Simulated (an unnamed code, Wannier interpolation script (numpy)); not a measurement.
# InSb: Hall response under strain, part 2 of 2

Aim: follow the Hall conductivities of InSb as the cell is strained.

unnamed code; LDA, plane waves, spinors with spin–orbit coupling; Wannier interpolation.

So far, spin Hall conductivity: step 4 (sums over the zone) 680.

### Step 7. Interpolation on dense meshes

Level of this step: Wannier interpolation of LDA plane-wave DFT on spinors with spin-orbit coupling, PAW potentials; rigid bands, intrinsic parts (Wannier interpolation script (numpy)).

The script again builds its own model from the overlaps and sums it.

File berry.in:

```
seed = w
model = projections
fermi_energy = 9.81361
temperature = 300
threads = 4
electrons = 8
meshes = 30 30 30  65 65 65  100 100 100
reduce_mesh = true
outer_window = -1.71 22.58
frozen_window = -1.71 12.81
subspace_iterations = 15
spread_steps = 150
start = atomic
broadening = 0.05
plane = -0.0 -0.5 -0.5  0 1 0  0 0 1
plane_points = 61
node_window = 0.2
node_mesh = 14
bands_file = bands.tsv
path = 0 0 0  -0.5 0.5 0  -0.5 0.5 0.5  0 0 0  -0.32719921 -0.32719921 0.32719921  -0.67280079 0.32719921 0.67280079
check_window = 1.5
```

Launch:

```console
$ python berry.py berry.in
```

Numbers of over 12 decimals in the logs are rounded to 6 here.

The program printed:

```text
Wannier interpolation of Berry-phase quantities

 bands 54, functions 16, k-points 125 (5 5 5), neighbours 12
 states in the outer window: 22 to 32; frozen: 8 to 12
 subspace: Omega_I = 28.1912 A^2 after 15 iterations; least singular value of the projections 3.56e-01; spread descent 150 steps; share on the trial orbitals 0.9895
 total spread 33.6988 A^2
   n      centre (A)                     spread (A^2)
   1    2.9132   -0.6542    0.3447     2.3323
   2    2.9166    0.6551    0.3438     2.3274
   3    2.2631   -0.0007    1.2771     2.3345
   4    2.2602    0.0000    1.2748     2.3307
   5    3.5706   -0.0002    1.2775     2.3236
   6    3.5668   -0.0003    1.2800     2.3294
[...]
sums are averaged over 16 operations of the point group (8 with time reversal)
 Fermi level of the model for 8 electrons at 300 K: 9.8736 eV (+60 meV from the typed one)

 bands on the path within 1.5 eV of the Fermi level: miss against the run's own, r.m.s. 36.6 meV, largest 162 meV (310 levels)
 model ready after 8 s

 anomalous Hall conductivity at the Fermi level (S/cm)
   mesh            T = 0: yz          zx          xy    |  T: yz          zx          xy       seconds   points summed
   30   30   30          0.0         0.0         0.0  |         0.0         0.0         0.0       2.8     27000
   65   65   65          0.0         0.0         0.0  |         0.0         0.0         0.0       2.6     24500
  100  100  100          0.0         0.0         0.0  |         0.0         0.0         0.0       8.4     80125
 mesh 30 30 30: spin Hall z:xy x:yz y:zx     638.5     206.6     520.6; orbital   -1318.5    1077.1     -81.8; Nernst   0.000   0.000   0.000
 mesh 65 65 65: spin Hall z:xy x:yz y:zx     676.7     201.0     535.9; orbital   -1316.8    1096.1    -116.2; Nernst   0.000   0.000   0.000
 mesh 100 100 100: spin Hall z:xy x:yz y:zx     685.7     203.2     540.1; orbital   -1317.1    1105.8    -104.8; Nernst   0.000   0.000   0.000
 largest part removed by the averaging on the shifted mesh 30 30 30 (noise of model and mesh): ahc 2, shc 42, ohc 5

 at the Fermi level, T = 300 K: states below 8.000, density of states 0.821 /eV a cell
[...]
plasma energies xx yy zz (eV):    7.668    7.668    8.164
[...]
spin Hall conductivity ((hbar/e) S/cm); rows current, columns field
   x         0.0        0.0        0.0
             0.0        0.0      203.2
             0.0     -540.1        0.0
   y         0.0        0.0     -203.2
             0.0        0.0        0.0
           540.1        0.0        0.0
   z         0.0      685.7        0.0
          -685.7        0.0        0.0
             0.0        0.0        0.0
 orbital (atom-centred) Hall conductivity ((hbar/e) S/cm); rows current, columns field
   x         0.0        0.0        0.0
             0.0        0.0     1105.8
             0.0      104.8        0.0
   y         0.0        0.0    -1105.8
             0.0        0.0        0.0
          -104.8        0.0        0.0
   z         0.0    -1317.1        0.0
          1317.1        0.0        0.0
             0.0        0.0        0.0
 Berry curvature dipole D_ab:   0.0000   0.0819   0.0000   0.0819   0.0000   0.0000   0.0000   0.0000   0.0000

[...]
curvature map on 61 x 61 points: largest |Omega| x y z (A^2)       96.8       97.5       82.5

 touching points of neighbouring bands within 0.2 eV: 1 found (1 s; the search isn't exhaustive)
    k (fractional)              lower band  E-EF (eV)  Chern number
   0.3553   0.0271  -0.0272        9      -0.163 line or unresolved

 done after 24 s
```

It took 24 s on 4 threads of Intel Xeon Platinum 8559C (Emerald Rapids), shared host; peak memory 0.37 GiB.

Counting electrons on the dense mesh moves the Fermi energy by +60 meV from the typed one; the mesh and smearing of the self-consistent run and the miss of the model all enter. All sums of the script use the moved value.

The model follows the run's bands within 1.5 eV of the Fermi energy to 37 meV r.m.s. and 162 meV at worst, inside the 50 and 400 meV that were set as limits.

On the meshes from coarse to fine the spin Hall component z:xy at 300 K reads 638, 677 and 686 (hbar/e) S/cm. The last step changes it by about 1 %, so at the Fermi energy the sum has settled for this model.

### Step 8. The state with spin–orbit coupling, the unnamed code

The cell is changed (axial strain +0.040, counted from the unstrained cell), and the chain is run anew.

The cell differs from the one that the last finished run ended in (α 97.7 → 98.5°, β 97.7 → 98.5°, γ 137.1 → 134.8°; other edges change by under 0.2 %).

File input.yaml:

```yaml
crystal:
  lattice:
    - [-2.88755514, 2.88755514, 1.70183208]
    - [2.88755514, -2.88755514, 1.70183208]
    - [2.88755514, 2.88755514, -1.70183208]
  atoms:
    - { symbol: In, position: [0.25, 0.75, 0.5] }
    - { symbol: Sb, position: [0.0, 0.0, 0.0] }
kpoints:
  mp_grid: { grid: [7, 7, 7] }
  band_path:
    path:
      - [0.0, 0.0, 0.0]
      - [-0.5, 0.5, 0.0]
      - [-0.5, 0.5, 0.5]
      - [0.0, 0.0, 0.0]
      - [-0.336838607, -0.336838607, 0.336838607]
      - [-0.663161393, 0.336838607, 0.663161393]
    npoints: 15
scf:
  occupations: { method: fermi_dirac, width: 0.05 }
  n_extra_bands: 10
  max_iter: 120
hamiltonian:
  xc: lda
magnetization:
  noncollinear: true
  spin_orbit: true
output:
  write_bands: true
  eigenvalues: true
checkpoint:
  write: ck
```

Launch:

```console
$ dft run input.yaml --threads 4 --pin off --max-ram 9216MiB --backend cpu --events-out ev --progress --plain --runs-dir out
```

The program printed:

```text
[...]
Crystal: 2 atoms, lattice volume = 56.759 Å³
Basis set: ecut = 420 eV, 1125 PW (Γ)
Bands: 38, of which v1, the nominal top of the filled ones, is band 28 counted from 1 (27 counted from 0)
Symmetry: 8 space group operations + 8 with time reversal
[...]
k-points: 40 of 343 (time reversal used)
Projection manifold: j_resolved (fully-relativistic pseudo-atomic orbitals)
[...]
k-point 0: bands = [... 24 lower, 7.4773, 7.4773, 7.9444, 7.9444, 12.9723, 12.9723, 13.1317, 13.1317, ... 6 higher]
  k-point 1: bands = [... 24 lower, 7.8707, 7.8882, 8.9018, 8.9070, 12.7006, 12.8561, 13.8179, 13.8347, ... 6 higher]
  k-point 2: bands = [... 24 lower, 8.4356, 8.4687, 10.0314, 10.0340, 12.1367, 12.4428, 13.2738, 13.7185, ... 6 higher]
  k-point 39: bands = [... 24 lower, 5.0872, 5.0916, 5.8957, 5.9205, 11.9225, 11.9528, 14.0009, 14.0219, ... 6 higher]
[key lines of the parts left out:]
SCF converged after 8 iterations
Magnetization: |M| = 0.0000 μB,  M = (+0.0000, +0.0000, +0.0000) μB
Free energy (F): -11797.125706 eV
Fermi energy:    9.447670 eV
```

Run time: 5.3 s. Hardware: 4 threads; peak memory 0.69 GiB; 20 s of CPU time.

Numbers from this step:

| Quantity | Value |
| --- | --- |
| Fermi energy | 9.448 eV |

The run, held to time reversal, converged; its Fermi energy lies at 9.45 eV on this program's zero.

### Step 9. Wannier functions

The Wannier step is made anew for this run.

Trial orbitals: In 5s, In 5p, Sb 5s and Sb 5p (16 spinor functions). The windows are counted from the Fermi energy of the run before: outer to 14.6 eV above it, frozen to 3.0 eV.

input.yaml, the sections that differ from step 8:

```yaml
kpoints:
  mp_grid: { grid: [7, 7, 7] }
checkpoint:
  read: ck
output:
  wannier:
    kmesh: [5, 5, 5]
    projections:
      - { species: In, l: s, shell: 5 }
      - { species: In, l: p, shell: 5 }
      - { species: Sb, l: s, shell: 5 }
      - { species: Sb, l: p, shell: 5 }
    seedname: w
    disentanglement: { window: [-1.93, 24.02], frozen_window: [-1.93, 12.41] }
# crystal, scf, hamiltonian, magnetization: as in step 8
```

The program printed:

```text
[...]
Crystal: 2 atoms, lattice volume = 56.759 Å³
Basis set: ecut = 420 eV, 1125 PW (Γ)
Bands: 38, of which v1, the nominal top of the filled ones, is band 28 counted from 1 (27 counted from 0)
Symmetry: 8 space group operations + 8 with time reversal
[...]
k-points: 40 of 343 (time reversal used)
Projection manifold: j_resolved (fully-relativistic pseudo-atomic orbitals)
[...]
k-point 0: bands = [... 24 lower, 7.4773, 7.4773, 7.9444, 7.9444, 12.9723, 12.9723, 13.1317, 13.1317, ... 6 higher]
  k-point 1: bands = [... 24 lower, 7.8707, 7.8882, 8.9018, 8.9070, 12.7006, 12.8561, 13.8179, 13.8347, ... 6 higher]
  k-point 2: bands = [... 24 lower, 8.4356, 8.4687, 10.0314, 10.0340, 12.1367, 12.4428, 13.2738, 13.7185, ... 6 higher]
  k-point 39: bands = [... 24 lower, 5.0872, 5.0916, 5.8957, 5.9205, 11.9225, 11.9528, 14.0009, 14.0219, ... 6 higher]
[key lines of the parts left out:]
SCF converged after 3 iterations
Magnetization: |M| = 0.0000 μB,  M = (+0.0000, +0.0000, +0.0000) μB
Free energy (F): -11797.125706 eV
Fermi energy:    9.447676 eV
```

Run time: 12 s. Hardware: 4 threads; peak memory 0.91 GiB; 37 s of CPU time.

The run warns that some states missed the solver's threshold; the test on the path below shows whether that reached the model.

The run wrote the overlaps, projections and energies for the next step.

### Step 10. Sums over the zone

The script again builds its own model from the overlaps and sums it.

File berry.in:

```
seed = w
model = projections
fermi_energy = 9.44767
temperature = 300
threads = 4
electrons = 8
meshes = 30 30 30  65 65 65  95 95 95
reduce_mesh = true
outer_window = -1.93 21.46
frozen_window = -1.93 12.45
subspace_iterations = 15
spread_steps = 150
start = atomic
broadening = 0.1
plane = -0.5 -0.5 -0.0  1 0 0  0 1 0
plane_points = 61
node_window = 0.2
node_mesh = 14
bands_file = bands.tsv
path = 0 0 0  -0.5 0.5 0  -0.5 0.5 0.5  0 0 0  -0.33683861 -0.33683861 0.33683861  -0.66316139 0.33683861 0.66316139
check_window = 1.5
```

Launch:

```console
$ python berry.py berry.in
```

The program printed:

```text
Wannier interpolation of Berry-phase quantities

 bands 54, functions 16, k-points 125 (5 5 5), neighbours 12
 states in the outer window: 22 to 32; frozen: 8 to 12
 subspace: Omega_I = 29.0597 A^2 after 15 iterations; least singular value of the projections 3.88e-01; spread descent 17 steps; share on the trial orbitals 0.9886
 total spread 42.3100 A^2
   n      centre (A)                     spread (A^2)
   1    2.8876    0.0000    0.8509     1.9739
   2    2.8876    0.0000    0.8509     1.9739
   3    2.8876    0.0000    0.8509     3.1675
   4    2.8876    0.0000    0.8509     3.1675
   5    2.8876    0.0000    1.0133     3.3287
   6    2.8876    0.0000    1.0133     3.3287
[...]
sums are averaged over 16 operations of the point group (8 with time reversal)
 Fermi level of the model for 8 electrons at 300 K: 9.4432 eV (-4 meV from the typed one)

 bands on the path within 1.5 eV of the Fermi level: miss against the run's own, r.m.s. 22.2 meV, largest 95 meV (335 levels)
 model ready after 4 s

 anomalous Hall conductivity at the Fermi level (S/cm)
   mesh            T = 0: yz          zx          xy    |  T: yz          zx          xy       seconds   points summed
   30   30   30          0.0         0.0         0.0  |         0.0         0.0         0.0       2.8     27000
   65   65   65          0.0         0.0         0.0  |         0.0         0.0         0.0       2.5     24500
   95   95   95          0.0         0.0         0.0  |         0.0         0.0         0.0       7.5     68750
 mesh 30 30 30: spin Hall z:xy x:yz y:zx     748.0     148.4     548.8; orbital   -1324.6    1108.8    -106.1; Nernst   0.000   0.000   0.000
 mesh 65 65 65: spin Hall z:xy x:yz y:zx     714.3     167.0     484.2; orbital   -1329.4    1096.0     -85.9; Nernst   0.000   0.000   0.000
 mesh 95 95 95: spin Hall z:xy x:yz y:zx     719.9     164.6     493.9; orbital   -1330.5    1097.1     -84.8; Nernst   0.000   0.000   0.000
 largest part removed by the averaging on the shifted mesh 30 30 30 (noise of model and mesh): ahc 2, shc 17, ohc 5

 at the Fermi level, T = 300 K: states below 8.000, density of states 0.858 /eV a cell
[...]
plasma energies xx yy zz (eV):    7.139    7.139    7.597
[...]
spin Hall conductivity ((hbar/e) S/cm); rows current, columns field
   x         0.0        0.0        0.0
             0.0        0.0      164.6
             0.0     -493.9        0.0
   y         0.0        0.0     -164.6
             0.0        0.0        0.0
           493.9        0.0        0.0
   z         0.0      719.9        0.0
          -719.9        0.0        0.0
             0.0        0.0        0.0
 orbital (atom-centred) Hall conductivity ((hbar/e) S/cm); rows current, columns field
   x         0.0        0.0        0.0
             0.0        0.0     1097.1
             0.0       84.8        0.0
   y         0.0        0.0    -1097.1
             0.0        0.0        0.0
           -84.8        0.0        0.0
   z         0.0    -1330.5        0.0
          1330.5        0.0        0.0
             0.0        0.0        0.0
 Berry curvature dipole D_ab:   0.0000   0.0767   0.0000   0.0767   0.0000   0.0000   0.0000   0.0000   0.0000

[...]
curvature map on 61 x 61 points: largest |Omega| x y z (A^2)       48.1       48.1       50.9

 touching points of neighbouring bands within 0.2 eV: 4 found (0 s; the search isn't exhaustive)
    k (fractional)              lower band  E-EF (eV)  Chern number
   0.0000   0.0000  -0.5000        5      -0.120 line or unresolved
  -0.5000  -0.5000   0.0000        5      -0.120 line or unresolved
   0.0067   0.3388  -0.3388        9       0.180 line or unresolved
   0.3434   0.0092  -0.3434        9       0.092 line or unresolved

 done after 18 s
```

Wall time 19 s (4 threads); peak memory 0.37 GiB.

The model follows the run's bands within 1.5 eV of the Fermi energy to 22 meV r.m.s. and 95 meV at worst, inside the 50 and 400 meV that were set as limits.

On the meshes from coarse to fine the spin Hall component z:xy at 300 K reads 748, 714 and 720 (hbar/e) S/cm. The last step changes it by under 1 %, so at the Fermi energy the sum has settled for this model.

### Step 11. The runs together

| run | spin Hall conductivity ((hbar/e) S/cm) | miss along the path near the Fermi energy, r.m.s. (eV) | core-minutes |
| --- | --- | --- | --- |
| unstrained | 680 | 0.0317 | 2.4 |
| volume strain -0.030 | 686 | 0.0366 | 2.8 |
| axial strain +0.040 | 720 | 0.0222 | 2.4 |

The runs together, line z:xy. The spin Hall conductivity, z:xy by shift of the Fermi energy, zero at the neutral filling; values in (hbar/e) S/cm:

| shift of the Fermi energy (eV) | unstrained | volume strain -0.030 | axial strain +0.040 |
| --- | --- | --- | --- |
| -1.50 | 847 | 833 | 969 |
| -1.40 | 874 | 878 | 1016 |
| -1.30 | 940 | 933 | 1079 |
| -1.20 | 1038 | 995 | 1109 |
| -1.10 | 1050 | 978 | 1061 |
| -1.00 | 994 | 983 | 1002 |
| -0.90 | 955 | 941 | 954 |
| -0.80 | 882 | 866 | 870 |
| -0.65 | 885 | 867 | 794 |
| -0.55 | 839 | 857 | 786 |
| -0.45 | 805 | 835 | 818 |
| -0.35 | 759 | 790 | 826 |
| -0.25 | 715 | 738 | 809 |
| -0.15 | 698 | 709 | 760 |
| -0.05 | 682 | 695 | 730 |
| 0.00 | 680 | 686 | 720 |
| 0.05 | 674 | 670 | 724 |
| 0.15 | 671 | 660 | 703 |
| 0.25 | 654 | 618 | 697 |
| 0.35 | 613 | 522 | 695 |
| 0.45 | 552 | 385 | 695 |
| 0.55 | 432 | 243 | 643 |
| 0.65 | 308 | 122 | 551 |
| 0.80 | 195 | 83.5 | 372 |
| 0.90 | 177 | 99.6 | 296 |
| 1.00 | 173 | 140 | 258 |
| 1.10 | 178 | 165 | 267 |
| 1.20 | 198 | 186 | 288 |
| 1.30 | 277 | 252 | 314 |
| 1.40 | 380 | 367 | 325 |
| 1.50 | 427 | 473 | 383 |

The three components z:xy, x:yz and y:zx, in (ħ/e) S/cm:

| run | z:xy | x:yz | y:zx |
| --- | --- | --- | --- |
| unstrained | 680 | 204 | 522 |
| volume strain -0.030 | 686 | 203 | 540 |
| axial strain +0.040 | 720 | 165 | 494 |

### Step 12. Summary of results

| Property | Result |
| --- | --- |
| spin Hall conductivity z:xy, unstrained | 680 (hbar/e) S/cm |
| spin Hall conductivity z:xy, volume strain -0.030 | 686 (hbar/e) S/cm |
| spin Hall conductivity z:xy, axial strain +0.040 | 720 (hbar/e) S/cm |

**Reading.** The component that moves most, y:zx, spans 494 to 540 (ħ/e) S/cm over the 3 runs whose values stand, and z:xy spans 680 to 720. Atoms moved with the cell and were not relaxed. Axial strain changes the main axis by the stated share at fixed volume. Only the intrinsic part is computed; wherever there are carriers, scattering adds side-jump and skew parts of either sign. The cell comes from a database of computed structures and need not be a phase that has been made.

[Logs and program files are shortened in this print: banners, set-up blocks, solver, clock and traceback lines can be left out without a mark of their own.]

[Logs are printed without paths, hosts, clocks, repeated set-up lines and the standing remarks that a program may print on its own settings, such as how far it seeks lower states.]

[Hosts, paths, dates, database ids (printed as entryN), source tags and the programs' standing remarks are cut or masked in the printed files.]

[Where a cell is said to come from a database of computed structures, the database is the Materials Project.]

[Lattice constants of own cells that a recipe calls measured were typed without a cited source.]
